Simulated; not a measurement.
# LiAg: unfolded bands, part 2 of 2

Wanted: the spectral function A(k,E) of LiAg along the parent's path. Spin–orbit coupling is left out of the bands unless a step names it.

DFT, LDA, plane-wave PAW, default files, scalar-relativistic.

So far: Set-up; Effective bands.

**2. Effective bands (continued)**

Shapes are the site's partial DOS without matrix elements, which overweights lines from ligand s bands. The intensity, Ag L-beta2 by emission energy less the core level's binding energy, zero at the Fermi level; read off at these points:

```
emission energy less the core level's binding energy (eV)  intensity, Ag L-beta2 (% of the unpolarised maximum)
                                                    -7.50                                                  24.8
                                                    -7.00                                                  33.7
                                                    -6.50                                                  46.9
                                                    -6.00                                                  64.6
                                                    -5.50                                                  83.7
                                                    -5.00                                                  96.8
                                                    -4.58                                                 100.0
                                                    -4.50                                                  99.7
                                                    -4.00                                                  93.3
                                                    -3.50                                                  80.0
                                                    -3.00                                                  62.9
                                                    -2.50                                                  46.7
                                                    -2.00                                                  34.3
                                                    -1.50                                                  25.5
                                                    -1.00                                                  19.5
                                                    -0.50                                                  15.2
                                                     0.00                                                  12.1
                                                     0.50                                                  9.80
                                                     1.00                                                  8.05
```

Recipe: projected DOS times atomic cross section and asymmetry factor (linear light, 54.7° from the polarisation), occupied states only, Fermi edge at 20 K, a Lorentzian width of 0.1 eV growing by 0.08 eV per eV of binding energy, and a resolution of 0.1 eV. Curves are cut 10 eV under the photon energy, above any shell that the free atom's threshold puts out of reach, or at the lower edge of the window: 7.7 eV at 21.2 eV, 7.7 eV at 100 eV, 7.7 eV at 1486.7 eV, 7.7 eV at 2150 eV and 7.7 eV at 8047.8 eV. A star in tables and legends marks shells that hold the states left over by the projection (1.7 % of the filled ones), a stand-in for orbitals that the files don't project on. Matrix elements of the solid and inelastic losses aren't modelled, nor non-dipole terms, which matter above 3 keV.

How the area divides among the shells (%):

```
shell  21.2 eV  100 eV  1486.7 eV  2150 eV  8047.8 eV
Ag 5s      0.1     3.1        1.5      2.3       12.9
Ag 4d     98.0    94.6       98.4     97.7       86.9
Li 2s      1.8     2.3        0.0      0.0        0.0
```

Cross sections used, in Mb an electron:

```
shell  21.2 eV  100 eV  1486.7 eV  2150 eV  8047.8 eV
Ag 5s    0.011   0.015     2.7e-4   1.4e-4     1.0e-5
Ag 4d      1.9   0.054     0.0021   7.3e-4     8.3e-6
Li 2s     0.47   0.018     1.1e-5   3.4e-6     4.6e-8
```

States with weight above 0.08 nearest the zero at Γ of the zone, within the window kept, -6.2 to 4.0 eV (levels that the program groups as degenerate share a row):

```
E (eV)  weight, total
 -6.20           0.96
 -5.25           0.47
 -5.15           0.90
 -3.61           0.52
 -3.48           0.50
```

States with weight above 0.08 nearest the zero at H of the zone, within the window kept, -6.2 to 4.0 eV (levels that the program groups as degenerate share a row):

```
E (eV)  weight, total
 -5.27           0.53
 -5.16           0.32
 -5.10           0.36
 -4.28           0.39
 -4.26           0.39
 -4.09           0.40
```

States with weight above 0.08 nearest the zero at N of the zone, within the window kept, -6.2 to 4.0 eV (levels that the program groups as degenerate share a row):

```
E (eV)  weight, total
 -5.31           0.57
 -5.09           0.51
 -4.51           0.39
 -4.34           0.45
 -3.67           0.43
 -1.63           0.21
 -0.27           0.93
```

States with weight above 0.08 nearest the zero at P of the zone, within the window kept, -6.2 to 4.0 eV (levels that the program groups as degenerate share a row):

```
E (eV)  weight, total
 -5.26           0.26
 -5.26           0.20
 -5.16           0.23
 -5.14           0.29
 -5.10           0.22
 -4.27           0.33
 -4.27           0.27
 -4.10           0.30
 -3.61           0.24
 -3.48           0.25
```

At this lattice the functional leaves a pressure of -4.1 GPa, which narrows the bands against the functional's own equilibrium. At the Fermi level the DOS is 1.31 states/eV a cell.

**3. Results**

```
least gap of the main run, on its meshes and path                                                       : under 0.05 eV or none
weight of the stored levels near the edges (6 eV each way at most) held by levels of under half a state : 74 %, in 10.6 levels a point
strongest listed peak within 13 eV of the zero, at 1486.7 eV                                            : 5.1 eV binding, mostly Ag 4d
strongest listed peak within 13 eV of the zero, at 21.2 eV                                              : 5.1 eV binding, mostly Ag 4d
Ag 4d centre of the filled part                                                                         : -4.49 eV (9.9 states an atom)
```

In LiAg, 12 % of the unfolded weight of the stored levels near the edges (6 eV each way at most) lies in levels of weight 0.8 or more, which follow one band of the small cell, and 74 % in levels under 0.5; close or degenerate levels can share a band's weight without a visible splitting, and the cell has no clear gap on its mesh. In the main run, from 1486.7 eV towards hard X-rays the Ag 5s share grows by 11 points, as its cross section falls more slowly with photon energy than those of the shells it gains on. The structure comes from a computed Materials Project entry, not from a measurement. Spin–orbit coupling is left out, which matters for the heavy atoms here. The small cell is a construct: the lattice that results if the sites told apart by the superstructure are taken as alike. No such crystal need exist. Point labels of the unfolded spectra are those of the small cell's ideal zone; band tables of other cells use their own zones, and a strained cell shifts the points a little. In an ordered cell, fractional weights come from the new period, which folds the small cell's bands onto each other and mixes them.

Measured cost: 9 s on 4 threads of Intel Xeon Platinum 8259CL at 2.50GHz (Skylake/Cascade Lake), shared host (SCF, states at listed k-points, bands and DOS, LDA, LiAg, 4 atoms, k-mesh 10×10×10, cutoff 420 eV, dense mesh 14×14×14).

[Logs are printed without paths, hosts, clocks, repeated set-up lines and the standing remarks that a program may print on its own settings, such as how far it seeks lower states.]

[Hosts, paths, dates, database ids (printed as entryN), source tags and the programs' standing remarks are cut or masked in the printed files.]

[Maps of the electrostatic potential energy from the program leave out the sawtooth potential of an applied field or a dipole correction, so their vacuum need not be flat; work functions include it.]
